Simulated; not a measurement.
# Magnetic state of SrFeO3 from several starts, part 2 of 2

Wanted: the moments of SrFeO3 and the energy of each order that was tried.

Plane-wave spin-polarised DFT; first run at r²SCAN with U = 2.25 eV on Fe d; each input names its own settings.

So far, largest site moment (μB): step 2 (run 1 (ferro +)) 3.44; step 3 (run 2 (antiferro q=(1/2,1/2,1/2) +−)) 3.27.

In doubt: couplings from runs with rigid moments are approximate, which bears on exchange couplings and what follows from them.

## (4) Start 3: antiferro q=(0,0,1/2) +−

Level of this step: r²SCAN with U = 2.25 eV on Fe d; plane-wave spin-polarised DFT, collinear, default PAW files, self-consistent single point.

A self-consistent run from these starting moments shows which magnetic state they lead to.

To compare like with like, the orbital state of the lowest run so far is carried over.

The cell is doubled to 10 atoms to hold this order.

This run holds the same structure in another cell (a 7.658 → 3.829 Å, b 5.415 → 3.829 Å, c 5.415 → 7.658 Å, α 60.0 → 90.0°, β 45.0 → 90.0°, γ 45.0 → 90.0°).

input.yaml reads:

```yaml
crystal:
  lattice:
    - [3.8288137933, 0.0, 0.0]
    - [0.0, 3.8288137933, 0.0]
    - [0.0, 0.0, 7.6576275866]
  atoms:
    - { symbol: Sr, position: [0.0, 0.0, 0.0] }
    - { symbol: Sr, position: [0.0, 0.0, 0.5] }
    - { symbol: Fe, position: [0.5, 0.5, 0.25], spin: 4.0 }
    - { symbol: Fe, position: [0.5, 0.5, 0.75], spin: -4.0 }
    - { symbol: O, position: [0.0, 0.5, 0.25] }
    - { symbol: O, position: [0.0, 0.5, 0.75] }
    - { symbol: O, position: [0.5, 0.0, 0.25] }
    - { symbol: O, position: [0.5, 0.0, 0.75] }
    - { symbol: O, position: [0.5, 0.5, 0.0] }
    - { symbol: O, position: [0.5, 0.5, 0.5] }
magnetization:
  spin_polarized: true
kpoints:
  mp_grid: { grid: [8, 8, 4] }
hamiltonian:
  xc: r2scan
  hubbard:
    occupation_matrices:
      a1_more:
        matrix:
          - [0.8825, 0.0, 0.0, 0.0, 0.0]
          - [0.0, 0.9963, 0.0, 0.0, 0.0]
          - [0.0, 0.0, 0.9963, 0.0, 0.0]
          - [0.0, 0.0, 0.0, 0.8825, 0.0]
          - [0.0, 0.0, 0.0, 0.0, 0.9963]
      a1_less:
        matrix:
          - [0.3342, 0.0, 0.0, 0.0, 0.0]
          - [0.0, 0.1873, 0.0, 0.0, 0.0]
          - [0.0, 0.0, 0.1873, 0.0, 0.0]
          - [0.0, 0.0, 0.0, 0.3342, 0.0]
          - [0.0, 0.0, 0.0, 0.0, 0.1873]
    sites:
      - { site: 2, l: d, u_eff: 2.25, starting_ns: [{ spin: up, occupation_matrix: a1_more }, { spin: down, occupation_matrix: a1_less }] }
      - { site: 3, l: d, u_eff: 2.25, starting_ns: [{ spin: up, occupation_matrix: a1_less }, { spin: down, occupation_matrix: a1_more }] }
    projectors: ortho-atomic
scf:
  occupations: { method: fermi_dirac, width: 0.1 }
  lower_state_search: "off"
checkpoint:
  write: ground.run
  compress: false
  write_wavefunctions: false
  write_every: 100000
```

On the command line:

```console
> dft run input.yaml --threads 4 --pin off --max-ram 8192MiB --backend cpu --events-out ev --progress --plain --runs-dir out
```

Numbers of over 12 decimals in the logs are rounded to 6 here.

Output:

```text
[...]
Crystal: 10 atoms, lattice volume = 112.259 Å³
Basis set: ecut = 500 eV, 2787 PW (Γ), exchange–correlation on 120×120×240 points (64 copies of the dense FFT grid, shifted against one another)
Bands: 58, of which v1, the nominal top of the filled ones, is band 44 counted from 1 (43 counted from 0)
Symmetry: 16 space group operations
[...]
k-points: 45 of 256
[...]
Free energy (F): -19497.901714 eV
[...]
Internal energy: -19497.849355 eV  (E = F + TS)
E sigma→0 (E₀):  -19497.875535 eV
Entropy (-TS):   -0.052359 eV (-5.236 meV/atom)
Fermi energy:    10.587798 eV
[...]
--- Specified on-site occupations, and those of the state reported ---
  electrons in the specified blocks: 11.9684 specified, 12.0090 found
[...]
Occupation matrices written to <dir>
[key lines of the parts left out:]
SCF converged after 18 iterations
Magnetization: 0.0000 μB (44.0000 up, 44.0000 down)
```

Run time: 19 s. Hardware: 4 threads of Arm Neoverse V2, shared host; peak memory 1.1 GiB; 73 s of CPU time.

Site moment by atom:

```tsv
atom	site moment (μB)
Sr1	0.00
Sr2	0.00
Fe3	3.38
Fe4	-3.38
O5	0.06
O6	-0.06
O7	0.06
O8	-0.06
O9	0.00
O10	0.00
```

The run ends antiferromagnetic, with moments up to 3.38 μB, 18.2 meV an atom above the first run in free energy.

## (5) Start 4: antiferro q=(0,1/2,1/2) +−

To compare like with like, the orbital state of the lowest run so far is carried over.

This order needs a doubled cell of 10 atoms.

This run holds the same structure in another cell (b 3.829 → 7.658 Å, c 7.658 → 5.415 Å, α 90.0 → 45.0°).

input.yaml, the sections that differ from step 4:

```yaml
crystal:
  lattice:
    - [3.8288137933, 0.0, 0.0]
    - [0.0, 7.6576275866, 0.0]
    - [0.0, 3.8288137933, 3.8288137933]
  atoms:
    - { symbol: Sr, position: [0.0, 0.0, 0.0] }
    - { symbol: Sr, position: [0.0, 0.5, 0.0] }
    - { symbol: Fe, position: [0.5, 0.0, 0.5], spin: 4.0 }
    - { symbol: Fe, position: [0.5, 0.5, 0.5], spin: -4.0 }
    - { symbol: O, position: [0.0, 0.0, 0.5] }
    - { symbol: O, position: [0.0, 0.5, 0.5] }
    - { symbol: O, position: [0.5, 0.75, 0.5] }
    - { symbol: O, position: [0.5, 0.25, 0.5] }
    - { symbol: O, position: [0.5, 0.25, 0.0] }
    - { symbol: O, position: [0.5, 0.75, 0.0] }
kpoints:
  mp_grid: { grid: [8, 4, 8] }
# magnetization, hamiltonian, scf, checkpoint: as in step 4
```

Output:

```text
[...]
Crystal: 10 atoms, lattice volume = 112.259 Å³
Basis set: ecut = 500 eV, 2817 PW (Γ), exchange–correlation on 120×240×160 points (64 copies of the dense FFT grid, shifted against one another)
Bands: 58, of which v1, the nominal top of the filled ones, is band 44 counted from 1 (43 counted from 0)
Symmetry: 16 space group operations
[...]
k-points: 45 of 256
[...]
Free energy (F): -19497.685703 eV
[...]
Internal energy: -19497.611922 eV  (E = F + TS)
E sigma→0 (E₀):  -19497.648812 eV
Entropy (-TS):   -0.073781 eV (-7.378 meV/atom)
Fermi energy:    10.444629 eV
[...]
--- Specified on-site occupations, and those of the state reported ---
  electrons in the specified blocks: 11.9684 specified, 12.0430 found
[...]
Occupation matrices written to <dir>
[key lines of the parts left out:]
SCF converged after 17 iterations
Magnetization: 0.0000 μB (44.0000 up, 44.0000 down)
```

It took 19 s on 4 threads; peak memory 1.2 GiB; 75 s of CPU time.

The run ends antiferromagnetic, with moments up to 3.33 μB, 39.8 meV an atom above the first run in free energy.

## (6) Ranking

Lowest of the starts tried; no proof of the ground state. Ranking, by row:

```tsv
typed order	final state	order kept	energy over the lowest (meV an atom)	energy (meV a magnetic atom)	largest moment (μB)	net moment (μB a cell)	atoms
ferro +	ferromagnetic	yes	0	0	3.441	4.004	5
antiferro q=(0,0,1/2) +-	antiferromagnetic	yes	18.17	90.87	3.382	0	10
antiferro q=(0,1/2,1/2) +-	antiferromagnetic	yes	39.78	198.9	3.334	0	10
antiferro q=(1/2,1/2,1/2) +-	antiferromagnetic	yes	74.38	371.9	3.266	0	10
```

## (7) Do the couplings give these energies?

Couplings from a run on the lowest state (rigid moments), the nearest shells, then any above a tenth of the largest J:

```tsv
pair	distance (Å)	mean J (meV)	range within the shell (meV)
Fe–Fe	3.83	22.8	0
Fe–Fe	5.41	-1.59	0
Fe–Fe	6.63	-0.00442	0
Fe–Fe	7.66	0.00959	0
Fe–Fe	8.56	-0.131	0
Fe–Fe	9.38	0.0133	0
```

With E = −Σ J e·e over ordered pairs, summed pair by pair out to 10.83 Å, the orders cost (meV a magnetic atom):

```tsv
typed order	self-consistent	from the couplings
ferro +	0.0	0.0
antiferro q=(0,0,1/2) +-	90.9	64.0
antiferro q=(0,1/2,1/2) +-	198.9	153.1
antiferro q=(1/2,1/2,1/2) +-	371.9	267.1
```

## (8) Outcome

| Property | Result |
| --- | --- |
| lowest state found | ferromagnetic (typed ferro +) |
| largest site moment in that state | 3.44 μB |
| net moment a cell in that state | 4 μB |
| next state | antiferromagnetic, 90.9 meV a magnetic atom higher |

**Reading.** Of the runs that finished, the ferromagnetic state from the start «ferro +» lies lowest, with moments up to 3.44 μB, 91 meV a magnetic atom below the next, an antiferromagnetic state. The moments on Fe change by no more than 6 % between the orders, so they keep their size. The couplings rank the orders as the self-consistent runs do; the largest miss is 105 meV, on an order at 372 meV.

What this leaves open: Only free energies at a smearing of 0.1 eV are compared; with states at the Fermi level the differences shift at zero width. Only 4 distinct collinear end states were compared; further patterns, canted and longer-period orders are not in the ranking. Computed site moments are spin alone, inside a sphere; measured ones hold the orbital part as well. The cell is a computed entry of a database, at its computed volume; whether it is the phase that this substance takes at low temperature was not checked, so the results belong to this structure alone. This state has no gap, for one spin at least. Whether the real crystal is a metal was not checked: correlation or a distortion that this level or cell lacks can open a gap in such compounds, and a U can create order in a metal.

Comparison with the measured values:

| quantity | measured | r²SCAN with U = 2.25 eV on Fe d |
| --- | --- | --- |
| moment (Fe) (μB) | 2.96 | 3.44 (+16.3 %) |

Measured values from arxiv:1207.0921 (2012).

**Verdict.** The moment is off by +16.3 %. No cell relaxation is part of this session.

[Logs and program files are shortened in this print: banners, set-up blocks, solver, clock and traceback lines can be left out without a mark of their own.]

[Logs are printed without paths, hosts, clocks, repeated set-up lines and the standing remarks that a program may print on its own settings, such as how far it seeks lower states.]

[Hosts, paths, dates, database ids (printed as entryN), source tags and the programs' standing remarks are cut or masked in the printed files.]

[Where a cell is said to come from a database of computed structures, the database is the Materials Project.]
